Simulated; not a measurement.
# The complex V_C-Ga_C in C (Fd-3m) at charge −2

One charge state (−2) of a complex in C (Fd-3m), run in a cell of 128 host atoms with 1 site emptied and Ga put on another atom's site.

Main program and level: unnamed code; plane-wave PAW DFT, PBEsol; relaxation and single points of a defect supercell at fixed charge in a uniform background.

## Step 1: The starting structure

The cell holds 127 atoms: 126 C and 1 Ga. Its edges and angles: a = 10.052 Å, b = 10.052 Å, c = 10.052 Å, α = 60.0°, β = 60.0°, γ = 60.0°. It derives from C (space group Fd-3m). Nearest the centre at fractional (0.406, 0.531, 0.531): Ga54 at 0.77 Å, C53 at 1.94 Å, C55 at 1.94 Å, C85 at 1.94 Å, C84 at 1.94 Å, C78 at 1.94 Å, C61 at 1.94 Å, C56 at 2.63 Å. The cell carries charge −2.

The host's dielectric constants go in as inputs: 5.87 for the electrons alone, 5.87 with the ions, from a response run on this crystal (DFPT, PBEsol) at that run's own cell.

The cell's shortest repeat is 10.1 Å.

The total moment is held at 1 μB.

## Step 2: Relaxation, PBEsol

Random displacements of about 0.05 Å break the site symmetry at the start, so that the relaxation can reach a distorted minimum if there is one. Forces are taken at one point at (¼, ¼, ¼). The cell holds 2 electrons more than the neutral one, with a uniform background that keeps it neutral on the whole. The electron count is odd, so at least one spin is unpaired; this run locks the moment at 1 μB.

qm2_M1.relax/input.yaml

```yaml
crystal:
  lattice:
    - [0.0, 7.10752372, 7.10752372]
    - [7.10752372, 0.0, 7.10752372]
    - [7.10752372, 7.10752372, 0.0]
  atoms:
    - { symbol: C, position: [0.0, 0.0, 0.0] }
    - { symbol: C, position: [0.0625, 0.0625, 0.0625] }
[... 19 atom lines left out ...]
    - { symbol: C, position: [0.0625, 0.5625, 0.5625] }
    - { symbol: C, position: [0.0, 0.5, 0.75] }
    - { symbol: C, position: [0.0625, 0.5625, 0.8125] }
[... 4 atom lines left out ...]
    - { symbol: C, position: [0.0, 0.75, 0.5] }
    - { symbol: C, position: [0.0625, 0.8125, 0.5625] }
    - { symbol: C, position: [0.0, 0.75, 0.75] }
[... 3 atom lines left out ...]
    - { symbol: C, position: [0.25, 0.0, 0.25] }
[... 1 atom line left out ...]
    - { symbol: C, position: [0.25, 0.0, 0.5] }
[... 3 atom lines left out ...]
    - { symbol: C, position: [0.25, 0.25, 0.0] }
[... 3 atom lines left out ...]
    - { symbol: C, position: [0.25, 0.25, 0.5] }
    - { symbol: C, position: [0.3125, 0.3125, 0.5625] }
    - { symbol: C, position: [0.25, 0.25, 0.75] }
    - { symbol: C, position: [0.3125, 0.3125, 0.8125] }
    - { symbol: C, position: [0.25, 0.5, 0.0] }
[... 2 atom lines left out ...]
    - { symbol: C, position: [0.3125, 0.5625, 0.3125] }
    - { symbol: C, position: [0.25, 0.5, 0.5] }
    - { symbol: Ga, position: [0.3125, 0.5625, 0.5625] }
    - { symbol: C, position: [0.25, 0.5, 0.75] }
    - { symbol: C, position: [0.3125, 0.5625, 0.8125] }
[... 2 atom lines left out ...]
    - { symbol: C, position: [0.25, 0.75, 0.25] }
    - { symbol: C, position: [0.3125, 0.8125, 0.3125] }
    - { symbol: C, position: [0.25, 0.75, 0.5] }
    - { symbol: C, position: [0.3125, 0.8125, 0.5625] }
    - { symbol: C, position: [0.25, 0.75, 0.75] }
[... 12 atom lines left out ...]
    - { symbol: C, position: [0.5625, 0.3125, 0.3125] }
    - { symbol: C, position: [0.5, 0.25, 0.5] }
    - { symbol: C, position: [0.5625, 0.3125, 0.5625] }
    - { symbol: C, position: [0.5, 0.25, 0.75] }
    - { symbol: C, position: [0.5625, 0.3125, 0.8125] }
[... 2 atom lines left out ...]
    - { symbol: C, position: [0.5, 0.5, 0.25] }
    - { symbol: C, position: [0.5625, 0.5625, 0.3125] }
    - { symbol: C, position: [0.5625, 0.5625, 0.5625] }
    - { symbol: C, position: [0.5, 0.5, 0.75] }
    - { symbol: C, position: [0.5625, 0.5625, 0.8125] }
[... 1 atom line left out ...]
    - { symbol: C, position: [0.5625, 0.8125, 0.0625] }
    - { symbol: C, position: [0.5, 0.75, 0.25] }
    - { symbol: C, position: [0.5625, 0.8125, 0.3125] }
    - { symbol: C, position: [0.5, 0.75, 0.5] }
[... 13 atom lines left out ...]
    - { symbol: C, position: [0.75, 0.25, 0.25] }
    - { symbol: C, position: [0.8125, 0.3125, 0.3125] }
    - { symbol: C, position: [0.75, 0.25, 0.5] }
    - { symbol: C, position: [0.8125, 0.3125, 0.5625] }
[... 4 atom lines left out ...]
    - { symbol: C, position: [0.75, 0.5, 0.25] }
    - { symbol: C, position: [0.8125, 0.5625, 0.3125] }
    - { symbol: C, position: [0.75, 0.5, 0.5] }
[... 10 atom lines left out ...]
    - { symbol: C, position: [0.8125, 0.8125, 0.8125] }
  host:
    repeats: [4, 4, 4]
    atoms:
      - { symbol: C, position: [0.0, 0.0, 0.0] }
      - { symbol: C, position: [0.25, 0.25, 0.25] }
total_charge: -2
basis:
  ecutwfc: 420
  xc_grid: 2
hamiltonian:
  xc: pbesol
  pseudopotentials: { kind: paw, paw: { folder: soft_1 }, xc_functional: pbe }
kpoints:
  mp_grid: { grid: [1, 1, 1], shift: [0.25, 0.25, 0.25] }
magnetization:
  spin_polarized: true
  initial_magnetization: 1
  spin_locking: { lock_magnetization: hard }
scf:
  occupations: { method: fixed }
  max_iter: 80
output:
  forces: true
  charged_corrections:
    epsilon: 5.87
    static_epsilon: 5.87
    defect_position: [0.40625, 0.53125, 0.53125]
relax:
  f_tol: 0.02
  max_steps: 80
  random_displacement: { amplitude: 0.05, seed: 3663 }
checkpoint:
  write: "../qm2_M1.relax.run"
  compress: false
  write_wavefunctions: true
  write_every: 100000
```

Run with:

```sh
$ dft run input.yaml --threads 4 --pin off --max-ram 15073MiB --backend cpu --events-out ev --progress --plain --runs-dir out
```

Numbers of over 12 decimals in the logs are rounded to 6 here.

Log:

```text
[... repeated set-up lines and file paths are left out, and long positions are rounded to six places ...]
Engine: dft, aarch64-unknown-linux-gnu
Pseudopotentials: kind: paw
Pseudopotential: C, paw, valence charge 4, recommended cutoff 420 eV (normal), soft_1/C.paw
Pseudopotential: Ga, paw, valence charge 13, recommended cutoff 420 eV (normal), soft_1/Ga.paw
Functional definition: PBEsol
  exchange = pbesol_x
  correlation = pbesol_c
Crystal: 127 atoms, lattice volume = 718.100 Å³
Basis set: ecut = 420 eV, 14163 PW (Γ), exchange–correlation on 144×144×144 points (8 copies of the dense FFT grid, shifted against one another)
Bands: 387, of which v1, the nominal top of the filled ones, is band 260 counted from 1 (259 counted from 0)
Symmetry: 1 space group operations
k-points: 1
Non-local potential: C, projectors of the file, l = 0: 2, l = 1: 2, l = 2: 1
Non-local potential: Ga, projectors of the file, l = 0: 2, l = 1: 2, l = 2: 3, l = 3: 1
PAW form: soft (Blöchl's): semilocal exchange-correlation on the pseudo side does not see the compensation charge
PAW frozen core: C, regenerated for the run's functional, and the local potential with it (the file was generated under x = pbe(κ = 0.804, μ = 0.219515), c = pbe(β = 0.066725))
PAW frozen core: Ga, regenerated for the run's functional, and the local potential with it (the file was generated under x = pbe(κ = 0.804, μ = 0.219515), c = pbe(β = 0.066725))
PAW one-centre angular grid: C, 110 points (default); XC on 64 Gauss nodes
PAW one-centre angular grid: Ga, 590 points (default); XC on 64 Gauss nodes
Initial density: superposition of atomic densities (chi_scale 0.1, normalization cell, long waves kept (reshape's long-wave potential 0.33 eV rms))
Starting moments: Σ|m| = 1 μB on 127 of 127 sites
Initial wavefunctions: pseudopotential atomic-orbital guess
Functional: x = pbesol(κ = 0.804, μ = 0.123457), c = pbesol(β = 0.046)
SCF iter   1: F=—  HF=-34808.646586 eV  |F-HF|=—  |Δ(HF+E_count)|=         —  Δρ=7.19e-2 (↑7.19e-2 ↓7.12e-2)  dr2=1.21e2  dr2_m=2.04e-1  M=1.000 μB ∫|m|=1.003 μB  β_m=0.30  ethr=3.10e-3  ⟨swp⟩=4.0  Hψ=2618  notcnv=0  defer=242
preconditioner: auto → Resta (q_TF=auto, 2.585 Å⁻¹)  ε∞=4.3  [insulator: Δε(μ)=0.370 eV  Ē_g=17.331 eV  n_scr=180 (ndim 8)  ℏωp=31.6 eV  f_vac=0.000  ε∞_Penn≈4.3]
spin=Collinear: Resta preconditioning applied to the charge; magnetization (m = ρ↑ − ρ↓) channel mixes plain (no charge-response kernel on spin).
SCF iter   2: F=—  HF=-34787.405459 eV  |F-HF|=—  |Δ(HF+E_count)|=    2.12e1  Δρ=5.14e-2 (↑5.14e-2 ↓5.10e-2)  dr2=5.99e1  dr2_m=1.24e-1  M=1.000 μB ∫|m|=1.015 μB  β_m=0.65  ethr=3.10e-3  ⟨swp⟩=3.5  Hψ=1323  notcnv=0  defer=242
SCF iter   3: F=—  HF=-34765.746855 eV  |F-HF|=—  |Δ(HF+E_count)|=    2.17e1  Δρ=5.69e-3 (↑5.66e-3 ↓5.69e-3)  dr2=6.70e-1  dr2_m=2.14e-3  M=1.000 μB ∫|m|=1.107 μB  β_m=0.66  ethr=3.10e-3  ⟨swp⟩=2.5  Hψ=1333  notcnv=0  defer=246
SCF iter   4: F=—  HF=-34765.676219 eV  |F-HF|=—  |Δ(HF+E_count)|=   7.06e-2  Δρ=2.93e-3 (↑2.64e-3 ↓2.93e-3)  dr2=1.21e-1  dr2_m=1.54e-3  M=1.000 μB ∫|m|=1.123 μB  β_m=0.62  ethr=1.29e-4  ⟨swp⟩=2.5  Hψ=1263  notcnv=0  defer=250
SCF iter   5: F=—  HF=-34765.665153 eV  |F-HF|=—  |Δ(HF+E_count)|=   1.11e-2  Δρ=1.45e-3 (↑1.00e-3 ↓1.45e-3)  dr2=2.81e-2  dr2_m=1.46e-3  M=1.000 μB ∫|m|=1.129 μB  β_m=0.65  ethr=2.33e-5  ⟨swp⟩=3.0  Hψ=1025  notcnv=0  defer=251
SCF iter   6: F=—  HF=-34765.674658 eV  |F-HF|=—  |Δ(HF+E_count)|=   9.50e-3  Δρ=1.05e-3 (↑4.01e-4 ↓1.05e-3)  dr2=1.70e-2  dr2_m=1.10e-3  M=1.000 μB ∫|m|=1.132 μB  β_m=0.54  ethr=5.41e-6  ⟨swp⟩=3.0  Hψ=967  notcnv=0  defer=251
SCF iter   7: F=—  HF=-34765.674070 eV  |F-HF|=—  |Δ(HF+E_count)|=   5.87e-4  Δρ=1.95e-4 (↑1.67e-4 ↓1.95e-4)  dr2=4.47e-4  dr2_m=1.80e-5  M=1.000 μB ∫|m|=1.134 μB  β_m=0.62  ethr=3.28e-6  ⟨swp⟩=2.5  Hψ=974  notcnv=0  defer=251
SCF iter   8: F=—  HF=-34765.673669 eV  |F-HF|=—  |Δ(HF+E_count)|=   4.01e-4  Δρ=4.67e-5 (↑4.30e-5 ↓4.67e-5)  dr2=2.44e-5  dr2_m=1.92e-6  M=1.000 μB ∫|m|=1.135 μB  β_m=0.69  ethr=8.62e-8  ⟨swp⟩=2.0  Hψ=1208  notcnv=0  defer=238
SCF iter   9: F=—  HF=-34765.673690 eV  |F-HF|=—  |Δ(HF+E_count)|=   2.09e-5  Δρ=1.87e-5 (↑1.20e-5 ↓1.87e-5)  dr2=3.12e-6  dr2_m=5.19e-7  M=1.000 μB ∫|m|=1.135 μB  β_m=0.79  ethr=1.93e-9  ⟨swp⟩=4.0  Hψ=1823  notcnv=0
SCF iter  10: F=—  HF=-34765.673693 eV  |F-HF|=—  |Δ(HF+E_count)|=   2.55e-6  Δρ=7.72e-6 (↑4.40e-6 ↓7.72e-6)  dr2=6.48e-7  dr2_m=1.13e-7  M=1.000 μB ∫|m|=1.135 μB  β_m=0.90  ethr=6.01e-10  ⟨swp⟩=3.0  Hψ=1736  notcnv=0
SCF iter  11: F=-34765.673693 eV  HF=-34765.673693 eV  |F-HF|=8.82e-8  |Δ(HF+E_count)|=   6.87e-8  Δρ=3.19e-6 (↑1.01e-6 ↓3.19e-6)  dr2=1.26e-7  dr2_m=1.69e-8  M=1.000 μB ∫|m|=1.135 μB  ethr=1.25e-10  ⟨swp⟩=3.0  Hψ=1304  notcnv=0
SCF 1 converged in 11 iterations: F = -34765.673693 eV  dr2 = 1.26e-7
  greatest PAW one-centre occupation: 0.999 electrons in one spin orbital (limit 2), on the Ga atom at site 53 (counted from 0), in its partial waves of l = 2
relax step   1: F+E_penalty+E_count = -34765.67369293 eV  Δ(F+E_penalty+E_count) = +0.000e0 eV  max|allowed force component| = 1.707e1 eV/Å  Δτ_max = 0.0000 Å  (11 SCF iters, dr2 threshold 1.00e-5 eV, accepted)
[... the SCF cycles and remarks between the steps are left out from here to the last step ...]
relax step   2: F+E_penalty+E_count = -34776.99417966 eV  Δ(F+E_penalty+E_count) = -1.132e1 eV  max|allowed force component| = 8.225e0 eV/Å  Δτ_max = 0.1418 Å  (8 SCF iters, dr2 threshold 1.00e-4 eV, accepted)
relax step   3: F+E_penalty+E_count = -34780.43699674 eV  Δ(F+E_penalty+E_count) = -3.443e0 eV  max|allowed force component| = 3.888e0 eV/Å  Δτ_max = 0.1981 Å  (9 SCF iters, dr2 threshold 1.00e-4 eV, accepted)
relax step   4: F+E_penalty+E_count = -34781.26760860 eV  Δ(F+E_penalty+E_count) = -8.306e-1 eV  max|allowed force component| = 2.327e0 eV/Å  Δτ_max = 0.2000 Å  (7 SCF iters, dr2 threshold 1.00e-4 eV, accepted)
relax step   5: F+E_penalty+E_count = -34781.71837389 eV  Δ(F+E_penalty+E_count) = -4.508e-1 eV  max|allowed force component| = 3.906e-1 eV/Å  Δτ_max = 0.2000 Å  (7 SCF iters, dr2 threshold 1.00e-4 eV, accepted)
relax step   6: F+E_penalty+E_count = -34781.72698289 eV  Δ(F+E_penalty+E_count) = -8.609e-3 eV  max|allowed force component| = 1.654e-1 eV/Å  Δτ_max = 0.0304 Å  (7 SCF iters, dr2 threshold 9.54e-6 eV, accepted)
relax step   7: F+E_penalty+E_count = -34781.73072941 eV  Δ(F+E_penalty+E_count) = -3.747e-3 eV  max|allowed force component| = 2.953e-2 eV/Å  Δτ_max = 0.0060 Å  (6 SCF iters, dr2 threshold 1.71e-6 eV, accepted)
SCF iter   1: F=—  HF=-34781.731591 eV  |F-HF|=—  |Δ(HF+E_count)|=         —  Δρ=1.12e-4 (↑1.04e-4 ↓1.12e-4)  dr2=2.14e-4  dr2_m=7.22e-6  M=1.000 μB ∫|m|=1.148 μB  β_m=0.30  ethr=3.08e-7  ⟨swp⟩=4.5  Hψ=1458  notcnv=0  defer=251
SCF iter   2: F=—  HF=-34781.731557 eV  |F-HF|=—  |Δ(HF+E_count)|=   3.39e-5  Δρ=7.05e-5 (↑7.05e-5 ↓7.00e-5)  dr2=7.10e-5  dr2_m=2.63e-6  M=1.000 μB ∫|m|=1.148 μB  β_m=0.52  ethr=4.13e-8  ⟨swp⟩=2.0  Hψ=1171  notcnv=0  defer=239
SCF iter   3: F=—  HF=-34781.730849 eV  |F-HF|=—  |Δ(HF+E_count)|=   7.08e-4  Δρ=1.54e-5 (↑1.54e-5 ↓1.54e-5)  dr2=2.98e-6  dr2_m=2.09e-7  M=1.000 μB ∫|m|=1.148 μB  β_m=0.62  ethr=1.37e-8  ⟨swp⟩=2.0  Hψ=940  notcnv=0  defer=239
SCF iter   4: F=—  HF=-34781.730849 eV  |F-HF|=—  |Δ(HF+E_count)|=   3.33e-7  Δρ=6.82e-6 (↑3.78e-6 ↓6.82e-6)  dr2=7.69e-7  dr2_m=4.66e-8  M=1.000 μB ∫|m|=1.148 μB  β_m=0.60  ethr=5.74e-10  ⟨swp⟩=2.5  Hψ=990  notcnv=0  defer=239
SCF iter   5: F=—  HF=-34781.730849 eV  |F-HF|=—  |Δ(HF+E_count)|=   5.41e-9  Δρ=2.71e-6 (↑1.85e-6 ↓2.71e-6)  dr2=1.06e-7  dr2_m=9.41e-9  M=1.000 μB ∫|m|=1.148 μB  β_m=0.70  ethr=1.48e-10  ⟨swp⟩=2.5  Hψ=935  notcnv=0  defer=239
iter 6 did not close the SCF: its close was put off for a magnetic moment that had not settled (scf_convergence_deferred on its scf_iter line)
SCF iter   6: F=-34781.730849 eV  HF=-34781.730849 eV  |F-HF|=4.70e-9  |Δ(HF+E_count)|=  4.95e-10  Δρ=7.69e-7 (↑5.13e-7 ↓7.69e-7)  dr2=9.09e-9  dr2_m=9.39e-10  M=1.000 μB ∫|m|=1.148 μB  β_m=0.74  ethr=1.93e-11  ⟨swp⟩=3.5  Hψ=1459  notcnv=0
SCF iter   7: F=-34781.730849 eV  HF=-34781.730849 eV  |F-HF|=2.91e-11  |Δ(HF+E_count)|=  6.62e-10  Δρ=1.59e-7 (↑1.33e-7 ↓1.59e-7)  dr2=3.41e-10  dr2_m=7.02e-11  M=1.000 μB ∫|m|=1.148 μB  ethr=1.75e-12  ⟨swp⟩=1.0  Hψ=1730  notcnv=0
SCF 8 converged in 7 iterations: F = -34781.730849 eV  dr2 = 3.41e-10
relax step   8: F+E_penalty+E_count = -34781.73084897 eV  Δ(F+E_penalty+E_count) = -1.196e-4 eV  max|allowed force component| = 9.980e-3 eV/Å  Δτ_max = 0.0031 Å  (7 SCF iters, accepted)
NSCF: frozen V_eff on 1 k-points
the band table was solved once a step of the walk had ended and its energy, with any forces and stress, was formed, with the checks that follow a solve (3532 applications of the Hamiltonian). They found nothing against the state; [...]
SCF converged after 7 iterations
Stability checked in part: among states of this total moment the steps that led to this state did not find it unstable. No probe was made; neither looks for a lower state of another moment (fixed_total_moment; see scf.lower_state_search)
Magnetization: 1.0000 μB (260.0000 up, 259.0000 down)
Absolute magnetization: 1.1552 μB (∫|ρ↑−ρ↓|, with the PAW one-centre terms)
Spin contamination: 0.0023 ħ² per cell (⟨S²⟩ above its minimum at these occupations)
Per-site moments (μB) at R_I (Å): [(0.00016946, 0.634638), (8.352002881430031e-5, 0.634589), (2.5859550162691284e-5, 0.634185), [... 124 left out ...]
Free energy (F): -34781.730849 eV
Harris-Foulkes:  -34781.730849 eV  (|F-HF|=2.91e-11)
Internal energy: -34781.730849 eV  (E = F + TS)
E sigma→0 (E₀):  -34781.730849 eV
Fermi energy:    15.699292 (↑ 15.572323, ↓ 15.699292) eV
--- Per-component energies (eV) ---
  E_band       = 2332.178553
  E_kinetic    = 11542.780012
  E_local      = -8184.969906  (includes V_loc(G=0)·N_el)
  E_nonlocal   = 2814.799347
  E_hartree    = 2535.374338
  E_xc         = -6074.723737
  E_vxc        = -7506.367940  (∫ρ·V_xc dr)
  E_paw        = -14067.952885  (= ΣΔE_a)
  E_vpaw       = -1404.814041  (= ΣTr[D̂ρ^β])
  E_aug_tail   = 0.002336  (compensation charges beyond the density's cutoff)
  E_ewald      = -23350.561994
  E_core_change = 3.521640  (= ΣΔE_core)
  E_smearing   = -0.000000  (= −TS)
  E_closure    = 0.000000  (closes the sum)
  E_deformation_potential = -43.776000  (in the stress; not in F)
  Σ components = -34781.730849   (vs F -34781.730849, Δ=0.00e0)
--- Forces (eV/Å), atoms counted from 1 ---
  atom   1  C     -0.00215765    -0.00060393     0.00247588
  atom   2  C      0.00381112     0.00032824    -0.00139289
  [... 50 atoms left out ...]
  atom  53  C      0.00115582     0.00377276     0.00552441
  atom  54  Ga    -0.00998010     0.00437363    -0.00329711
  atom  55  C     -0.00316702    -0.00343021     0.00218852
  [... 5 atoms left out ...]
  atom  61  C     -0.00402271     0.00135118    -0.00259081
  [... 16 atoms left out ...]
  atom  78  C      0.00638633     0.00212402     0.00009999
  [... 5 atoms left out ...]
  atom  84  C      0.00599046     0.00040291    -0.00164018
  atom  85  C     -0.00314349     0.00008330    -0.00555811
  atom  86  C     -0.00158870    -0.00244897     0.00405388
  [... 3 atoms left out ...]
  atom  90  C     -0.00600356     0.00428747    -0.00336518
  [... 1 atom left out ...]
  atom  92  C     -0.00210188     0.00032832    -0.00156307
  [... 35 atoms left out ...]
  max |Σ_I F_I| component: 6.07e-6 eV/Å
--- Charged-cell corrections in eV (Makov–Payne, q = -2.000 e, ε = 5.870) ---
  F (periodic)     = -34781.730849  (uncorrected; the corrections below are reported, never added to it)
  E_corr1          = +1.582420  (monopole, q²α_M/2εL)
  F Makov-Payne    = -34780.148429  (F + E_corr1; no measured alignment; for a localised charge, not one spread in a band: unchecked)
  no potential alignment in this run, which stands beside a crystal: run the host's input off dft write-host-input, and read the two finished runs by dft place-levels (neither reads a slab, a wire or a sheet, whose cell leaves a vacuum)
--- Band table (eV) ---
  k-point 0 ↑: bands = ["-8.0891", "-7.2245", "-6.6980", "-6.6759", [... 379 left out ...] "24.3218", "24.4446", "24.4610", "24.4800"]
  k-point 0 ↓: bands = ["-8.0837", "-7.2182", "-6.6936", "-6.6674", [... 379 left out ...] "24.3309", "24.4514", "24.4670", "24.4858"]
--- Relaxed structure (8 steps of the walk, 8 accepted, 0 SCFs on fresh bases) ---
  F+E_penalty+E_count = -34781.73084897 eV   max|allowed force component| = 9.980e-3 eV/Å
  atoms:
    - { symbol: C, position: [-0.000976, -0.000340, 0.000555] }
    - { symbol: C, position: [0.061682, 0.062220, 0.063101] }
    [... 50 atoms left out ...]
    - { symbol: C, position: [0.250943, 0.491850, 0.492737] }
    - { symbol: Ga, position: [0.405212, 0.531022, 0.531859] }
    - { symbol: C, position: [0.250780, 0.492775, 0.764578] }
    [... 5 atoms left out ...]
    - { symbol: C, position: [0.250777, 0.763691, 0.493662] }
    [... 16 atoms left out ...]
    - { symbol: C, position: [0.559789, 0.298248, 0.569987] }
    [... 5 atoms left out ...]
    - { symbol: C, position: [0.559802, 0.569114, 0.299117] }
    - { symbol: C, position: [0.559621, 0.570064, 0.570929] }
    - { symbol: C, position: [0.499800, 0.501938, 0.753031] }
    [... 3 atoms left out ...]
    - { symbol: C, position: [0.498966, 0.752313, 0.246465] }
    [... 1 atom left out ...]
    - { symbol: C, position: [0.499800, 0.752148, 0.502825] }
    [... 35 atoms left out ...]
```

It took 4.5 min on 4 threads of Arm Neoverse V2, shared host; peak memory 3.3 GiB.

Step by step:

| step | energy less that of the first step (eV) | largest force component (eV/Å) |
| --- | --- | --- |
| 1 | 0.0000 | 17.0733 |
| 2 | -11.3205 | 8.2253 |
| 3 | -14.7633 | 3.8879 |
| 4 | -15.5939 | 2.3266 |
| 5 | -16.0447 | 0.3906 |
| 6 | -16.0533 | 0.1654 |
| 7 | -16.0570 | 0.0295 |
| 8 | -16.0572 | 0.0100 |

The atoms that moved most (Å, from the sites as typed, ahead of the random displacement, the mean shift of all atoms taken out):

| atom | dx | dy | dz | length |
| --- | --- | --- | --- | --- |
| Ga54 | -0.440 | 0.440 | 0.441 | 0.763 |
| C84 | -0.047 | -0.115 | 0.033 | 0.129 |
| C78 | -0.047 | 0.033 | -0.115 | 0.129 |
| C55 | 0.054 | 0.108 | -0.040 | 0.127 |
| C85 | 0.115 | 0.039 | 0.039 | 0.127 |
| C61 | 0.054 | -0.040 | 0.108 | 0.127 |
| C53 | -0.108 | -0.046 | -0.046 | 0.126 |
| C116 | 0.038 | -0.027 | -0.027 | 0.054 |

The largest force component ends at 0.0100 eV/Å, within the tolerance of 0.02 eV/Å. The energy fell by 16.06 eV, counted from the randomly displaced start.

Neighbours of the ideal centre at the end:

| atom | distance (Å) |
| --- | --- |
| Ga54 | 0.010 |
| C85 | 2.015 |
| C84 | 2.017 |
| C78 | 2.023 |
| C61 | 2.025 |
| C53 | 2.030 |
| C55 | 2.031 |
| C90 | 2.654 |
| C60 | 2.658 |
| C92 | 2.661 |
| C79 | 2.662 |
| C86 | 2.665 |
| C62 | 2.666 |
| C83 | 2.666 |
| C48 | 2.667 |
| C56 | 2.670 |

(Continued in part 2 of 2.)

[Logs are printed without paths, hosts, clocks, repeated set-up lines and the standing remarks that a program may print on its own settings, such as how far it seeks lower states.]

[Hosts, paths, dates, database ids (printed as entryN), source tags and the programs' standing remarks are cut or masked in the printed files.]

[A defect's name tells the site on which it was built; relaxed atoms can leave that site.]

[For some hosts the program warned that the k-mesh of the response run may be too coarse for force constants and the static dielectric constant; such warnings are not shown here.]
